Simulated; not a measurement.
# Charge state −1 of Mo_Si in Si3N4 (P6_3/m), part 2 of 2

Wanted: the geometry of Mo_Si at charge −1 in Si3N4 (P6_3/m), and the states that it brings. We take a cell of 126 host atoms with 1 Si taken out and 1 Mo put in.

Plane-wave PAW DFT, PBEsol; relaxation and single points of a defect supercell at fixed charge in a uniform background.

So far: Starting point; Relaxing the atoms, PBEsol.

**3. Levels and charges at this geometry**

Level of this step: plane-wave PAW DFT, PBEsol; single point of a charged defect supercell on the structure relaxed with PBEsol; PAW set soft_1.

The relaxed structure is kept and the sampling changed to a 2×2×2 shifted mesh. This run also reports how far each state near the gap is spread, and the spin density at the nuclei.

The sampling is now a 2×2×2 shifted mesh.

The input, qm1_M1.point/input.yaml:

```yaml
crystal:
  checkpoint: "../qm1_M1.relax.run"
  host: checkpoint
total_charge: -1
basis:
  ecutwfc: 420
  xc_grid: 2
hamiltonian:
  xc: pbesol
  pseudopotentials: { kind: paw, paw: { folder: soft_1 }, xc_functional: pbe }
kpoints:
  mp_grid: { grid: [2, 2, 2], shift: [0.5, 0.5, 0.5] }
magnetization:
  spin_polarized: true
  initial_magnetization: 1
  spin_locking: { lock_magnetization: hard }
scf:
  occupations: { method: fermi_dirac, width: 0.01 }
  max_iter: 80
output:
  forces: true
  eigenvalues: true
  charged_corrections:
    epsilon: [4.29, 4.29, 4.37]
    static_epsilon: [8.29, 8.29, 8.25]
    defect_position: [0.352834, 0.473222, 0.583333]
  eigenstates: { localisation: true }
  populations: true
  efg: {}
checkpoint:
  read: "../qm1_M1.relax.run"
  write: "../qm1_M1.point.run"
  compress: false
  write_wavefunctions: false
  write_every: 100000
```

The run is started by

```console
$ dft run input.yaml --threads 4 --pin off --max-ram 15073MiB --backend cpu --events-out ev --progress --plain --runs-dir out
```

Numbers of over 12 decimals in the logs are rounded to 6 here.

The program printed:

```text
[...]
crystal.checkpoint: the structure is that of <dir>, a `relax` run, at its step 11: its result, under pbesol at a charge of -1 e; 126 atoms read, 1 with a starting moment; crystal.structure_sha256 for this input is
Mo: output.efg is read without spin–orbit coupling, which moves field gradients at and beside such atoms by some per cent and up to a factor of two; PAW files take it under magnetization.noncollinear and magnetization.spin_orbit
[...]
Crystal: 126 atoms, lattice volume = 1318.628 Å³
Basis set: ecut = 420 eV, 25805 PW (Γ), exchange–correlation on 180×180×120 points (8 copies of the dense FFT grid, shifted against one another)
Bands: 420, of which v1, the nominal top of the filled ones, is band 294 counted from 1 (293 counted from 0)
Symmetry: 1 space group operations
[...]
k-points: 4 of 8 (time reversal used)
[...]
Starting moments: Σ|m| = 1 μB on 1 of 126 sites; this step starts from the density that it was given
[...]
iter 1 solved again at ethr=8.44e-8 eV; its pass at ethr=3.10e-3 eV (dr2=4.95e-4 eV) is discarded
[...]
SCF iter   5: F=-65224.808401 eV  HF=-65224.808401 eV  |F-HF|=1.59e-8  |Δ(HF+E_count)|=   3.23e-8  Δρ=6.58e-7 (↑5.96e-7 ↓6.58e-7)  dr2=3.64e-8  dr2_m=1.50e-10  M=1.000 μB ∫|m|=1.188 μB  ethr=1.02e-11  ⟨swp⟩=4.1  Hψ=8204  notcnv=0
SCF 1 converged in 5 iterations: F = -65224.808401 eV  dr2 = 3.64e-8
[...]
SCF converged after 5 iterations
Magnetization: 1.0000 μB (294.0000 up, 293.0000 down)
Absolute magnetization: 1.1900 μB (∫|ρ↑−ρ↓|, with the PAW one-centre terms)
[...]
Per-site moments (μB) at R_I (Å): [(-8.222261028898095e-6, 0.712686), (0.000943371, 0.686710), (-7.332166327071729e-6, 0.711016), [... 123 left out ...]
Free energy (F): -65224.808401 eV
[...]
Internal energy: -65224.808401 eV  (E = F + TS)
E sigma→0 (E₀):  -65224.808401 eV
Fermi energy:    11.154302 (↑ 11.261474, ↓ 11.154302) eV
[...]
--- Forces (eV/Å), atoms counted from 1 ---
  atom   1  Si    -0.00154190    -0.00136755     0.00013615
  atom   2  Si     0.00206902    -0.00139353    -0.00179715
  [... 41 atoms left out ...]
  atom  44  Mo     0.00256662    -0.00144285     0.00233588
  [... 4 atoms left out ...]
  atom  49  Si    -0.00128371     0.00062658     0.00001626
  [... 12 atoms left out ...]
  atom  62  N     -0.00274926    -0.00164168    -0.00037515
  [... 4 atoms left out ...]
  atom  67  N     -0.00051685     0.00083020    -0.00186687
  [... 3 atoms left out ...]
  atom  71  N     -0.00309977     0.00029984    -0.00138218
  [... 11 atoms left out ...]
  atom  83  N     -0.00055757     0.00091142     0.00206394
  [... 2 atoms left out ...]
  atom  86  Si     0.00227440    -0.00145657     0.00247722
  [... 4 atoms left out ...]
  atom  91  Si    -0.00045837    -0.00002520    -0.00012435
  [... 21 atoms left out ...]
  atom 113  N     -0.00176806     0.00143860    -0.00040280
  [... 13 atoms left out ...]
  max |Σ_I F_I| component: 6.40e-6 eV/Å
--- PAW observables at the nuclei: V_zz in 10²¹ V/m², potentials from the cell's mean, atoms counted from 1 ---
  [... 2 lines on atoms farther from the defect left out ...]
  atom   2  Si V_zz =    -1.612862   η = 0.6558   by run symmetry: allowed
            electrostatic potential = -1360.565919 V   contact ρ = 12820.650482 e/Å³   contact ρ_s (e/Å³): all electrons -0.048729, valence -0.046364
  [... 82 lines on atoms farther from the defect left out ...]
  atom  44  Mo V_zz =   -11.033066   η = 0.5156   by run symmetry: allowed
[...]
atom  49  Si V_zz =    -2.586369   η = 0.3549   by run symmetry: allowed
[...]
atom  62  N  V_zz =    +2.053081   η = 0.2895   by run symmetry: allowed
[...]
atom  67  N  V_zz =    -3.994190   η = 0.2078   by run symmetry: allowed
[...]
atom  71  N  V_zz =    +2.366982   η = 0.7267   by run symmetry: allowed
[...]
atom  83  N  V_zz =    -3.009694   η = 0.0514   by run symmetry: allowed
[...]
atom  86  Si V_zz =    -1.615480   η = 0.6539   by run symmetry: allowed
[...]
atom  91  Si V_zz =    -2.584296   η = 0.3547   by run symmetry: allowed
[...]
atom 113  N  V_zz =    +2.365753   η = 0.7302   by run symmetry: allowed
[...]
F Makov-Payne    = n/a  (the rows are of the electrons' constant alone; dft place-levels tells what screens the charge)
[...]
--- Band table (eV; the first three rows and the last of 8) ---
[...]
[... further k-points left out ...]
--- Löwdin populations: 126 sites ---
  site symbol       q [e]    m [muB]
     0     Si      2.6496    -0.0000
     1     Si      2.6737     0.0090
  [... 41 atoms left out ...]
    43     Mo     13.1999     0.8274
  [... 4 atoms left out ...]
    48     Si      2.6687     0.0068
  [... 12 atoms left out ...]
    61      N      5.8138    -0.0168
  [... 4 atoms left out ...]
    66      N      5.8691    -0.0037
  [... 3 atoms left out ...]
    70      N      5.8210     0.0549
  [... 11 atoms left out ...]
    82      N      5.8605    -0.0032
  [... 2 atoms left out ...]
    85     Si      2.6737     0.0090
  [... 4 atoms left out ...]
    90     Si      2.6687     0.0068
  [... 21 atoms left out ...]
   112      N      5.8211     0.0548
  [... 13 atoms left out ...]
  spilling = 0.013952 (of n_electrons = 587.000000)
```

Wall time 8.7 min (4 threads of Intel Xeon Platinum 8259CL at 2.50GHz (Skylake/Cascade Lake), shared host); peak memory 10 GiB.

Under PBEsol at a 2×2×2 shifted mesh the largest force component on this structure is 0.00 eV/Å.

From eigenstates.tsv, first k-point; energies on the run's zero. The participation number counts the atoms that a state is spread over, of 126; bands count from 0.

```csv
spin,band,energy (eV),occupation,participation,largest share on,share
down,287,7.817,1.00,53.6,N119,0.04
down,288,7.867,1.00,35.2,N20,0.07
down,289,7.913,1.00,35.4,N24,0.07
down,290,7.993,1.00,52.5,N106,0.06
down,291,8.068,1.00,27.9,N67,0.13
down,292,10.864,1.00,3.4,Mo44,0.53
down,293,11.444,0.00,3.1,Mo44,0.55
down,294,12.099,0.00,6.8,Mo44,0.35
down,295,12.290,0.00,4.7,Mo44,0.44
down,296,12.745,0.00,67.7,Mo44,0.07
down,297,12.812,0.00,89.4,Mo44,0.05
up,288,7.862,1.00,34.2,N20,0.07
up,289,7.909,1.00,34.4,N24,0.07
up,290,7.988,1.00,54.4,N106,0.05
up,291,8.050,1.00,32.5,N67,0.11
up,292,10.557,1.00,2.9,Mo44,0.56
up,293,10.644,1.00,3.1,Mo44,0.56
up,294,11.884,0.00,6.1,Mo44,0.37
up,295,12.093,0.00,4.7,Mo44,0.44
up,296,12.682,0.00,22.6,Mo44,0.18
up,297,12.784,0.00,98.7,Mo44,0.02
up,298,12.911,0.00,101.0,Mo44,0.03
```

Under PBEsol at the first k-point of a 2×2×2 shifted mesh, the highest filled state is spin down, spread over 3 of 126 atoms, and the lowest empty one, 0.58 eV above it, is spin down, spread over 3 of 126 atoms.

Valence electrons by atom (Löwdin), nearest atoms first, with the excess over far atoms of the same element, which can also hold differences between inequivalent host sites (the log counts sites from 0):

```csv
atom,distance from the centre (Å),electrons,excess
Mo44,0.42,13.200,-
N67,1.71,5.869,-0.040
N71,2.00,5.821,-0.088
N113,2.01,5.821,-0.088
N62,2.01,5.814,-0.095
N83,2.92,5.861,-0.048
Si2,2.96,2.674,0.025
Si86,2.97,2.674,0.025
```

The largest moments in the atoms' spheres: Mo44 0.42, N71 0.03, N113 0.03, N62 -0.01, Si91 0.00, Si49 0.00 μB.

Contact couplings A = (2/3) μ0 ge μB gN μN ρs / (2S h), for each element's most abundant magnetic isotope:

```csv
atom,isotope,distance from the centre (Å),contact spin density (e/Å³),A (MHz)
Mo44,95Mo,0.42,-1.58,68.5
Si91,29Si,3.01,0.220,-29.0
Si49,29Si,3.01,0.220,-29.0
Si47,29Si,3.09,0.101,-13.3
Si89,29Si,3.10,0.101,-13.3
Si86,29Si,2.97,-0.0489,6.4
Si2,29Si,2.96,-0.0487,6.4
Si53,29Si,4.68,-0.0455,6.0
Si59,29Si,3.84,0.0433,-5.7
Si101,29Si,3.85,0.0431,-5.7
```

From the caveats of place-levels on the PBEsol run of this state at a 2×2×2 shifted mesh, each cut to its opening words:

- charge −1 (1 μB): flagged: stability check not made

**4. Outcome**

| Item | Value |
| --- | --- |
| charge | −1 |
| total moment | 1.00 μB, locked in the input |
| energy gained in the first finished relaxation of this state as set up | 8.95 eV, from the randomly displaced start |
| largest displacement from the ideal sites | 0.41 Å |
| neighbours of Mo44 | N 1.94, N 1.94, N 1.94, N 2.13, N 2.51, Si 2.80 Å |
| correction by place-levels, image charge and alignment (PBEsol) | 0.04 eV |
| move of Mo44 off its site | 0.41 Å |
| highest filled state at the first k-point | spin down, spread over 3 of 126 atoms |
| lowest empty state at the first k-point | 0.58 eV above it, spin down, spread over 3 of 126 atoms |
| largest contact hyperfine coupling | 68 MHz (95Mo, Mo44) |

What this shows: At charge −1 the cell relaxes by 8.95 eV from its start (a figure that depends in part on that start) in its first finished relaxation; after the last one (PBEsol) atoms stand up to 0.41 Å from the ideal sites; at the first k-point the highest filled state is spread over 3 of 126 atoms and the lowest empty one lies 0.58 eV above it. place-levels (PBEsol) holds charge −1 at 1 μB (lowest) and 3 μB (0.53 eV over the lowest), and puts (0/−1) at 2.79 eV above the valence top, with a gap of 4.19 eV. The energy fell by 8.946 eV from the randomly displaced start; against the sites as typed, Mo44 ends farthest off, by 0.41 Å, once the mean shift is taken out. Against a neutral run at the same places, place-levels reads the difference in charge as narrow (1.34 Å where it is widest against the cell, wide from 1.51 Å); the carrier so read can be that of either run. Keep in mind: the images are only 8.7 Å apart; PBEsol makes the gap too small and tends to spread out bound carriers.

[Logs are printed without paths, hosts, clocks, repeated set-up lines and the standing remarks that a program may print on its own settings, such as how far it seeks lower states.]

[Hosts, paths, dates, database ids (printed as entryN), source tags and the programs' standing remarks are cut or masked in the printed files.]

[A defect's name tells the site on which it was built; relaxed atoms can leave that site.]

[For some hosts the program warned that the k-mesh of the response run may be too coarse for force constants and the static dielectric constant; such warnings are not shown here.]
